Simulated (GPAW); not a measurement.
Two runs on BaO (Fm-3m).

The database entry behind the starting cell differs from later determinations by our own check (about 0.7 % short), so it need not match the best structure at ambient conditions.

```xyz
2
Lattice="0.0000 2.7500 2.7500 2.7500 0.0000 2.7500 2.7500 2.7500 0.0000" Properties=species:S:1:pos:R:3 pbc="T T T"
Ba    0.0000    0.0000    0.0000
O     2.7500    2.7500    2.7500
```

The cell and positions come from the Crystallography Open Database and are kept as given unless a step says otherwise. Spin-orbit coupling is left out unless a run names it.

The first (GPAW, G0W0 on PBE, PAW, 4×4×4 mesh, 173 bands, screening to 150 eV, Godby-Needs plasmon pole) moved the gap on the mesh from 1.92 eV to 3.02 eV.

Q: What gap does the second give (GPAW, one-shot Hartree-Fock on PBE, PAW, 4×4×4 mesh, static)?

10.96 eV, that is +7.94 eV from the first. Without screening, exchange opens the gap far too much.

The 4×4×4 mesh is coarse for this cell, which bears on the long-range parts of exchange and screening.

Wall times in the study that this comes from, which may hold more runs than are used here (GPAW, BaO, 2 atoms, cutoff 600 eV), all on 4 MPI ranks of Arm Neoverse V2, shared host:

| run | level | k-mesh | bands | screening cutoff | frequencies | wall time |
| --- | --- | --- | --- | --- | --- | --- |
| SCF | PBE | 8×8×8 | – | – | – | 6 s |
| states at fixed density | PBE | 4×4×4 | 383 | – | – | 8.8 s |
| G0W0 | PBE | 4×4×4 | 173 | 150 eV | plasmon pole | 40 s |
| hybrid levels | Hartree-Fock on PBE | 4×4×4 | – | – | – | 2.8 s |

Each time is that of one step. Some steps read the files of earlier runs, which need not all be listed here.

[Paths, hosts, dates, memory and timing lines, banners, echoed tables and standing remarks are left out of the program output.]

[Logs are printed without paths, hosts, clocks, repeated set-up lines and the standing remarks that a program may print on its own settings, such as how far it seeks lower states.]

[Runs of the session that timed out or met a known fault of the program may be left out.]

[Hosts, paths, dates, database ids (printed as entryN), source tags and the programs' standing remarks are cut or masked in the printed files.]
